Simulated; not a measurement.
# SrTiO3 (I4/mcm): a band-gap study from PBE to G0W0 at the band limit, part 2 of 3

The study climbs from cheap functionals to G0W0 on SrTiO3 (I4/mcm) and then asks what each convergence step is worth.

Density functionals, hybrids, G0W0, plane waves, PAW. Known limits of the many-body steps: not at the basis limit; no spin-orbit coupling.

So far. Step 3 (PBE+SOC): The gap stands −0.02 eV against PBE. Step 4 (HSE06): The gap stands +1.46 eV against PBE.

In doubt: the elements are of a kind flagged for part-filled d or f shells, though by formal charges that shell is empty here, so the flag may not apply.

## 5. HSE06+SOC

This step: DFT, HSE06 with spin-orbit coupling, plane waves, PAW; PAW set soft_1.

input.yaml

```yaml
crystal:
  lattice:
    - [-2.7555, 2.7555, 3.898]
    - [2.7555, -2.7555, 3.898]
    - [2.7555, 2.7555, -3.898]
  atoms:
    - { symbol: Sr, position: [0.75, 0.25, 0.5] }
    - { symbol: Sr, position: [0.25, 0.75, 0.5] }
    - { symbol: Ti, position: [0.0, 0.0, 0.0] }
    - { symbol: Ti, position: [0.5, 0.5, 0.0] }
    - { symbol: O, position: [0.25, 0.25, 0.0] }
    - { symbol: O, position: [0.75, 0.75, 0.0] }
    - { symbol: O, position: [0.7451, 0.2451, 0.9902] }
    - { symbol: O, position: [0.2451, 0.2549, 0.5] }
    - { symbol: O, position: [0.2549, 0.7549, 0.0098] }
    - { symbol: O, position: [0.7549, 0.7451, 0.5] }
kpoints:
  mp_grid: { grid: [4, 4, 4] }
  band_path:
    path:
      - [0.0, 0.0, 0.0]
      - [0.0, 0.0, 0.5]
      - [0.25, 0.25, 0.25]
      - [0.0, 0.5, 0.0]
      - [0.5, 0.5, -0.5]
      - [0.37492725, 0.62507275, -0.37492725]
      - [-0.37492725, 0.37492725, 0.37492725]
      - [-0.24985449, 0.24985449, 0.5]
    npoints: 1
hamiltonian:
  xc: hse06
  pseudopotentials: { kind: paw_fr, paw: { folder: soft_1 } }
scf:
  occupations: { method: fixed }
  n_extra_bands: 14
magnetization:
  noncollinear: true
  spin_orbit: true
output:
  eigenvalues: true
```

Run with:

```sh
$ dft run input.yaml --threads 4 --pin off --max-ram 138240MiB --backend cuda --events-out ev --progress --plain --runs-dir out --devices 1 --max-vram 26GiB
```

Numbers of over 12 decimals in the logs are rounded to 6 here.

What it wrote:

```text
[...]
GPUs: using 1 of 1 available (devices: 1).
[...]
GPU FFT provider: cuFFT
GPU libraries: cuBLAS 13.8.2, cuFFT 12.4.0, cuSOLVER 12.3.4
Crystal: 10 atoms, lattice volume = 118.387 Å³
Basis set: ecut = 420 eV, 2277 PW (Γ)
Bands: 94, of which v1, the nominal top of the filled ones, is band 80 counted from 1 (79 counted from 0)
Symmetry: 16 space group operations + 16 with time reversal
[...]
--- Band table (eV; the first three rows and the last of 13) ---
  k-point 0: bands = [... 76 lower, 9.0155, 9.0155, 9.0194, 9.0194, 12.3666, 12.3666, 12.3673, 12.3673, ... 10 higher]
  k-point 1: bands = [... 76 lower, 8.4119, 8.4119, 8.9696, 8.9696, 12.4666, 12.4666, 13.4995, 13.4995, ... 10 higher]
  k-point 2: bands = [... 76 lower, 8.2526, 8.2526, 8.9268, 8.9268, 12.5625, 12.5625, 14.4925, 14.4925, ... 10 higher]
  k-point 12: bands = [... 76 lower, 8.2550, 8.2550, 8.9256, 8.9256, 12.5641, 12.5641, 14.4758, 14.4758, ... 10 higher]
[key lines of the parts left out:]
Magnetization: |M| = 0.0000 μB,  M = (+0.0000, +0.0000, +0.0000) μB
Free energy (F): -15510.466219 eV
Fermi energy:    9.019401 eV
```

It took 82 s on 1 × NVIDIA H100 80GB HBM3 (shared by 3 runs) with 4 threads of AMD EPYC 7R13 (Zen 3), shared host; peak memory 2.9 GiB; 4 min of CPU time.

Numbers from this step:

| Property | Result |
| --- | --- |
| gap | 3.347 eV |
| valence top at | Γ |
| conduction bottom at | Γ |
| least direct gap | 3.347 eV |

The gap stands −0.02 eV against HSE06.

## 6. G0W0, 4×4×4 mesh, 310 empty bands, screening to 110 eV, hard PAW files

Now the one-shot GW correction: screening in the RPA, then the self-energy of the levels asked for. This step takes hard PAW files.

This step: G0W0 on PBE, plane waves, PAW.

input.yaml

```yaml
crystal:
  lattice:
    - [-2.7555, 2.7555, 3.898]
    - [2.7555, -2.7555, 3.898]
    - [2.7555, 2.7555, -3.898]
  atoms:
    - { symbol: Sr, position: [0.75, 0.25, 0.5] }
    - { symbol: Sr, position: [0.25, 0.75, 0.5] }
    - { symbol: Ti, position: [0.0, 0.0, 0.0] }
    - { symbol: Ti, position: [0.5, 0.5, 0.0] }
    - { symbol: O, position: [0.25, 0.25, 0.0] }
    - { symbol: O, position: [0.75, 0.75, 0.0] }
    - { symbol: O, position: [0.7451, 0.2451, 0.9902] }
    - { symbol: O, position: [0.2451, 0.2549, 0.5] }
    - { symbol: O, position: [0.2549, 0.7549, 0.0098] }
    - { symbol: O, position: [0.7549, 0.7451, 0.5] }
kpoints:
  mp_grid: { grid: [4, 4, 4] }
hamiltonian:
  xc: pbe
  pseudopotentials: { kind: paw, source: dft }
scf:
  occupations: { method: fixed }
gw:
  n_empty_bands: 310
  ecut_chi: 110.0
  qp_bands: [v3, c3]
  qp_kpoints: band_edges
  screening: { model: contour_deformation }
```

What it wrote:

```text
GPUs: using 1 of 1 available (devices: 1).
[...]
GPU FFT provider: cuFFT
GPU libraries: cuBLAS 13.8.2, cuFFT 12.4.0, cuSOLVER 12.3.4
Crystal: 10 atoms, lattice volume = 118.387 Å³
Basis set: ecut = 930 eV, 7631 PW (Γ)
Bands: 50, of which v1, the nominal top of the filled ones, is band 40 counted from 1 (39 counted from 0)
Symmetry: 16 space group operations
[...]
k-points: 13 of 64
[...]
1    39      9.4752   -26.1092     4.5571   -21.2761  0.7293     9.1977     9.1992  root
[...]
12    40      9.9731   -25.9031     4.7874   -20.8364  0.7216     9.6923     9.6939  root
    12    41     12.1221   -12.9628    -6.5903   -20.8786  0.7357    13.4856    13.4476  root
    12    42     13.8762   -14.8369    -6.9989   -23.1982  0.6947    15.3009    15.2387  root
    12    43     13.8762   -14.8369    -6.9989   -23.1982  0.6947    15.3009    15.2387  root
[key lines of the parts left out:]
SCF converged after 10 iterations
Free energy (F): -15510.198051 eV
Fermi energy:    10.058875 eV
```

Run time: 34 s. Hardware: 1 × NVIDIA H100 80GB HBM3 (shared by 3 runs) with 4 threads; peak memory 2.1 GiB.

This step gave:

```
bands summed                                 : 350
RPA ε∞ on this mesh (eigenvalues)            : 6.153, 6.153, 6.154
plane waves in the screening matrix          : 331
G0W0 gap on the mesh                         : 3.441 eV
k of the valence top                         : 0, 0, 0
k of the conduction bottom                   : 0, 0, 0
starting gap on the mesh                     : 1.895 eV
least direct G0W0 gap on the computed points : 3.441 eV
```

The gap on the mesh goes from 1.89 eV to 3.44 eV, a correction of +1.55 eV. Between the two edge states, bare exchange in place of the xc potential would open the gap by 12.69 eV, and correlation takes back 11.14 eV.

## 7. G0W0, 4×4×4 mesh, 704 empty bands, screening to 190 eV, hard PAW files

Bands and screening cutoff are moved together, since each hides the error of the other.

Edit input.yaml of step 6 so:

```diff
@@ -24,4 +24,4 @@
 gw:
-  n_empty_bands: 310
-  ecut_chi: 110.0
+  n_empty_bands: 704
+  ecut_chi: 190.0
   qp_bands: [v3, c3]
```

What it wrote:

```text
GPUs: using 1 of 1 available (devices: 1).
[...]
GPU FFT provider: cuFFT
GPU libraries: cuBLAS 13.8.2, cuFFT 12.4.0, cuSOLVER 12.3.4
Crystal: 10 atoms, lattice volume = 118.387 Å³
Basis set: ecut = 930 eV, 7631 PW (Γ)
Bands: 50, of which v1, the nominal top of the filled ones, is band 40 counted from 1 (39 counted from 0)
Symmetry: 16 space group operations
[...]
k-points: 13 of 64
[...]
1    39      9.4752   -26.1092     4.2545   -21.2761  0.7245     8.8898     8.8966  root
[...]
12    40      9.9731   -25.9031     4.4972   -20.8364  0.7164     9.3967     9.4037  root
    12    41     12.1221   -12.9628    -6.8460   -20.8786  0.7324    13.2156    13.1919  root
    12    42     13.8762   -14.8369    -7.2911   -23.1982  0.6901    14.9827    14.9464  root
    12    43     13.8762   -14.8369    -7.2911   -23.1982  0.6901    14.9827    14.9464  root
[key lines of the parts left out:]
SCF converged after 10 iterations
Free energy (F): -15510.198051 eV
Fermi energy:    10.058875 eV
```

It took 69 s on 1 × NVIDIA H100 80GB HBM3 (shared by 3 runs) with 4 threads; peak memory 3.8 GiB.

Numbers from this step:

- bands summed: 744
- RPA ε∞ on this mesh (eigenvalues): 6.134, 6.134, 6.135
- plane waves in the screening matrix: 725
- G0W0 gap on the mesh: 3.489 eV
- k of the valence top: 0, 0, 0
- k of the conduction bottom: 0, 0, 0
- starting gap on the mesh: 1.895 eV
- least direct G0W0 gap on the computed points: 3.489 eV

Against the run with 4×4×4 mesh, 310 empty bands, screening to 110 eV, hard PAW files, the gap moves by +0.05 eV.

## 8. G0W0, 4×4×4 mesh, 1192 empty bands, screening to 270 eV, hard PAW files

Edit input.yaml of step 7 so:

```diff
@@ -24,4 +24,4 @@
 gw:
-  n_empty_bands: 704
-  ecut_chi: 190.0
+  n_empty_bands: 1192
+  ecut_chi: 270.0
   qp_bands: [v3, c3]
```

What it wrote:

```text
GPUs: using 1 of 1 available (devices: 1).
[...]
GPU FFT provider: cuFFT
GPU libraries: cuBLAS 13.8.2, cuFFT 12.4.0, cuSOLVER 12.3.4
Crystal: 10 atoms, lattice volume = 118.387 Å³
Basis set: ecut = 930 eV, 7631 PW (Γ)
Bands: 50, of which v1, the nominal top of the filled ones, is band 40 counted from 1 (39 counted from 0)
Symmetry: 16 space group operations
[...]
k-points: 13 of 64
[...]
1    39      9.4752   -26.1092     4.0822   -21.2761  0.7225     8.7124     8.7244  root
[...]
12    40      9.9731   -25.9031     4.3332   -20.8364  0.7141     9.2277     9.2397  root
    12    41     12.1221   -12.9628    -6.9773   -20.8786  0.7309    13.0784    13.0606  root
    12    42     13.8762   -14.8369    -7.4475   -23.1982  0.6880    14.8156    14.7900  root
    12    43     13.8762   -14.8369    -7.4475   -23.1982  0.6880    14.8156    14.7900  root
[key lines of the parts left out:]
SCF converged after 10 iterations
Free energy (F): -15510.198051 eV
Fermi energy:    10.058875 eV
```

It took 2 min on 1 × NVIDIA H100 80GB HBM3 (shared by 3 runs) with 4 threads; peak memory 6.8 GiB.

This step gave:

| Quantity | Value |
| --- | --- |
| bands summed | 1232 |
| RPA ε∞ on this mesh (eigenvalues) | 6.128, 6.128, 6.128 |
| plane waves in the screening matrix | 1243 |
| G0W0 gap on the mesh | 3.529 eV |
| k of the valence top | 0, 0, 0 |
| k of the conduction bottom | 0, 0, 0 |
| starting gap on the mesh | 1.895 eV |
| least direct G0W0 gap on the computed points | 3.529 eV |

Against the run with 4×4×4 mesh, 704 empty bands, screening to 190 eV, hard PAW files, the gap moves by +0.04 eV.

## 9. G0W0, 4×4×4 mesh, 1991 empty bands, screening to 380 eV, hard PAW files

Edit input.yaml of step 8 so:

```diff
@@ -24,4 +24,4 @@
 gw:
-  n_empty_bands: 1192
-  ecut_chi: 270.0
+  n_empty_bands: 1991
+  ecut_chi: 380
   qp_bands: [v3, c3]
```

What it wrote:

```text
GPUs: using 1 of 1 available (devices: 1).
[...]
GPU FFT provider: cuFFT
GPU libraries: cuBLAS 13.8.2, cuFFT 12.4.0, cuSOLVER 12.3.4
Crystal: 10 atoms, lattice volume = 118.387 Å³
Basis set: ecut = 930 eV, 7631 PW (Γ)
Bands: 50, of which v1, the nominal top of the filled ones, is band 40 counted from 1 (39 counted from 0)
Symmetry: 16 space group operations
[...]
k-points: 13 of 64
[...]
GPU buffer pool allocated for 262144 grid points (all kernels)
[...]
SCF iter   1: F=—  HF=-15514.151118 eV  |F-HF|=—  |Δ(HF+E_count)|=         —  Δρ=8.98e-2  dr2=1.40e1  ethr=3.10e-3  ⟨swp⟩=5.0  Hψ=2186  notcnv=0  defer=77
[...]
SCF iter  10: F=-15510.198051 eV  HF=-15510.198051 eV  |F-HF|=3.90e-9  |Δ(HF+E_count)|=   7.65e-7  Δρ=7.62e-6  dr2=8.52e-8  ethr=1.25e-10  ⟨swp⟩=10.5  Hψ=3194  notcnv=0
SCF 1 converged in 10 iterations: F = -15510.198051 eV  dr2 = 8.52e-8
[...]
G₀W₀ screening: q 1/13
[... further progress lines ...]
[...]
SCF converged after 10 iterations
Free energy (F): -15510.198051 eV
[...]
Internal energy: -15510.198051 eV  (E = F + TS)
E sigma→0 (E₀):  -15510.198051 eV
Fermi energy:    10.058875 eV
[...]
--- Band table (eV; the first three rows and the last of 13) ---
  k-point 0: bands = [... 36 lower, 9.7183, 10.0530, 10.0589, 10.0589, 11.9536, 11.9536, 11.9543, 14.4169, ... 6 higher]
  k-point 1: bands = [... 36 lower, 9.3908, 9.4751, 9.4752, 10.0166, 12.0348, 13.0200, 13.0212, 14.1827, ... 6 higher]
  k-point 2: bands = [... 36 lower, 8.5019, 9.3404, 9.3407, 9.9740, 12.1205, 13.8926, 13.8933, 13.9003, ... 6 higher]
  k-point 12: bands = [... 36 lower, 8.4974, 9.3427, 9.3427, 9.9731, 12.1221, 13.8762, 13.8762, 13.9218, ... 6 higher]
[...]
0    38     10.0530   -26.0701     4.2102   -21.0086  0.7131     9.1854     9.2016  root
     0    39     10.0589   -26.0813     4.2077   -21.0228  0.7132     9.1919     9.2081  root
     0    40     10.0589   -26.0813     4.2077   -21.0228  0.7132     9.1919     9.2081  root
     0    41     11.9536   -12.6444    -6.8152   -20.2731  0.7367    12.7796    12.7671  root
     0    42     11.9536   -12.6444    -6.8152   -20.2731  0.7367    12.7796    12.7671  root
     0    43     11.9543   -12.6398    -6.8204   -20.2744  0.7367    12.7811    12.7686  root
     1    38      9.4751   -26.1081     3.9576   -21.2750  0.7213     8.5828     8.5996  root
     1    39      9.4752   -26.1092     3.9577   -21.2761  0.7213     8.5830     8.5997  root
     1    40     10.0166   -25.9926     4.2124   -20.9289  0.7129     9.1488     9.1653  root
     1    41     12.0348   -12.7897    -6.9381   -20.5563  0.7334    12.8766    12.8632  root
     1    42     13.0200   -14.2069    -6.8795   -21.8599  0.7121    13.8072    13.7935  root
     1    43     13.0212   -14.2097    -6.8802   -21.8634  0.7121    13.8084    13.7947  root
     2    38      9.3404   -26.0974     4.0605   -21.1447  0.7203     8.4301     8.4482  root
     2    39      9.3407   -26.0975     4.0606   -21.1446  0.7203     8.4303     8.4484  root
     2    40      9.9740   -25.9023     4.2151   -20.8359  0.7127     9.1060     9.1226  root
     2    41     12.1205   -12.9599    -7.0710   -20.8750  0.7298    12.9788    12.9645  root
     2    42     13.8926   -14.8646    -7.5437   -23.2042  0.6861    14.7078    14.6885  root
     2    43     13.8933   -14.8591    -7.5444   -23.1993  0.6860    14.7084    14.6891  root
     3    38      9.6549   -25.4896     4.2373   -20.3929  0.7106     8.7774     8.7955  root
     3    39      9.6565   -25.4962     4.2361   -20.4006  0.7107     8.7788     8.7969  root
     3    40      9.8671   -25.8822     4.2443   -20.7802  0.7114     8.9921     9.0093  root
     3    41     12.4924   -13.2911    -6.8999   -20.9905  0.7254    13.3052    13.2919  root
     3    42     12.5792   -13.4969    -6.8043   -21.0850  0.7236    13.3756    13.3628  root
     3    43     12.5801   -13.4999    -6.8049   -21.0886  0.7236    13.3767    13.3639  root
[...]
11    42     13.0867   -14.1948    -7.1299   -22.1263  0.7085    13.9038    13.8883  root
    11    43     13.8941   -14.7749    -7.6102   -23.1885  0.6860    14.7172    14.6975  root
    12    38      9.3427   -26.0972     4.0605   -21.1448  0.7203     8.4326     8.4507  root
    12    39      9.3427   -26.0972     4.0605   -21.1448  0.7203     8.4326     8.4507  root
    12    40      9.9731   -25.9031     4.2152   -20.8364  0.7127     9.1050     9.1217  root
    12    41     12.1221   -12.9628    -7.0717   -20.8786  0.7297    12.9804    12.9661  root
    12    42     13.8762   -14.8369    -7.5615   -23.1982  0.6865    14.6952    14.6760  root
    12    43     13.8762   -14.8369    -7.5615   -23.1982  0.6865    14.6952    14.6760  root
```

Run time: 4.5 min. Hardware: 1 × NVIDIA H100 80GB HBM3 (shared by 3 runs) with 4 threads; peak memory 14 GiB.

This step gave:

```yaml
bands_summed: 2031
rpa_eps_infinity_on_this_mesh_eigenvalues: 6.126, 6.126, 6.126
plane_waves_in_the_screening_matrix: 1989
q_points_in_the_mesh: 64
g0w0_gap_on_the_mesh: 3.559 eV
k_of_the_valence_top: 0, 0, 0
k_of_the_conduction_bottom: 0, 0, 0
starting_gap_on_the_mesh: 1.895 eV
z_at_the_valence_top: 0.7132
z_at_the_conduction_bottom: 0.7367
least_direct_g0w0_gap_on_the_computed_points: 3.559 eV
```

Against the run with 4×4×4 mesh, 1192 empty bands, screening to 270 eV, hard PAW files, the gap moves by +0.03 eV.

Limits: finite bands, cutoff and mesh; no spin-orbit coupling. v1 is the top filled band, c1 the lowest empty one. Levels before and after the correction, in eV, zero at the valence-band top of each column:

```csv
,conduction bottom,valence top
Kohn-Sham,1.89,0.00
G0W0,3.56,0.00
```

```csv
,level,occupation,energy (eV)
Kohn-Sham,Γ v3,2,-0.006
Kohn-Sham,Γ v2-v1,2,0.000
Kohn-Sham,Γ c1-c3,0,1.895
G0W0,Γ v3,2,-0.006
G0W0,Γ v2-v1,2,0.000
G0W0,Γ c1-c3,0,3.559
```

How the two edges are built up, in eV (the quasiparticle level is the starting level plus Σx plus Σc less Vxc):

```csv
run,edge,start,Σx,Σc,Vxc,Z,QP
350 bands,valence top,10.06,-26.08,4.79,-21.02,0.72,9.79
350 bands,conduction bottom,11.95,-12.64,-6.35,-20.27,0.74,13.23
744 bands,valence top,10.06,-26.08,4.50,-21.02,0.72,9.50
744 bands,conduction bottom,11.95,-12.64,-6.60,-20.27,0.74,12.98
1232 bands,valence top,10.06,-26.08,4.33,-21.02,0.71,9.33
1232 bands,conduction bottom,11.95,-12.64,-6.72,-20.27,0.74,12.86
2031 bands,valence top,10.06,-26.08,4.21,-21.02,0.71,9.21
2031 bands,conduction bottom,11.95,-12.64,-6.82,-20.27,0.74,12.77
```

## 10. G0W0@PBE, 6×6×6 mesh, 310 empty bands, screening to 110 eV, hard PAW files

A second mesh at equal bands and cutoff isolates the sampling error. Bands and cutoff differ from the step before, so it is read against an earlier run that matches them.

Edit input.yaml of step 9 so:

```diff
@@ -17,3 +17,3 @@
 kpoints:
-  mp_grid: { grid: [4, 4, 4] }
+  mp_grid: { grid: [6, 6, 6] }
 hamiltonian:
@@ -24,4 +24,4 @@
 gw:
-  n_empty_bands: 1991
-  ecut_chi: 380
+  n_empty_bands: 310
+  ecut_chi: 110.0
   qp_bands: [v3, c3]
```

What it wrote:

```text
GPUs: using 1 of 1 available (devices: 1).
[...]
GPU FFT provider: cuFFT
GPU libraries: cuBLAS 13.8.2, cuFFT 12.4.0, cuSOLVER 12.3.4
Crystal: 10 atoms, lattice volume = 118.387 Å³
Basis set: ecut = 930 eV, 7631 PW (Γ)
Bands: 50, of which v1, the nominal top of the filled ones, is band 40 counted from 1 (39 counted from 0)
Symmetry: 16 space group operations
[...]
k-points: 30 of 216
[...]
1    39      9.7348   -25.5979     4.7728   -20.5171  0.7206     9.4247     9.4267  root
[...]
29    40      9.9721   -25.8962     4.7790   -20.8364  0.7222     9.6897     9.6913  root
    29    41     12.1238   -12.9913    -6.5604   -20.8779  0.7366    13.4864    13.4500  root
    29    42     13.8776   -14.8384    -6.9988   -23.1978  0.6949    15.3021    15.2381  root
    29    43     13.8776   -14.8384    -6.9988   -23.1978  0.6949    15.3021    15.2381  root
[key lines of the parts left out:]
SCF converged after 10 iterations
Free energy (F): -15510.200929 eV
Fermi energy:    10.057799 eV
```

It took 4.1 min on 1 × NVIDIA H100 80GB HBM3 (shared by 3 runs) with 4 threads; peak memory 3.3 GiB.

This step gave:

* bands summed: 350
* RPA ε∞ on this mesh (eigenvalues): 6.011, 6.011, 6.012
* plane waves in the screening matrix: 331
* G0W0 gap on the mesh: 3.446 eV
* k of the valence top: 0, 0, 0
* k of the conduction bottom: 0, 0, 0
* starting gap on the mesh: 1.897 eV
* least direct G0W0 gap on the computed points: 3.446 eV

Against the run with 4×4×4 mesh, 310 empty bands, screening to 110 eV, hard PAW files, the gap moves by +0.004 eV.

(Continued in part 3 of 3.)

[Paths, hosts, dates, memory and timing lines, banners, echoed tables and standing remarks are left out of the program output.]

[Logs are printed without paths, hosts, clocks, repeated set-up lines and the standing remarks that a program may print on its own settings, such as how far it seeks lower states.]

[Runs of the session that timed out or met a known fault of the program may be left out.]

[Cells called generated may have been cut or substituted from an entry of the Crystallography Open Database or the Materials Project.]

[Hosts, paths, dates, database ids (printed as entryN), source tags and the programs' standing remarks are cut or masked in the printed files.]
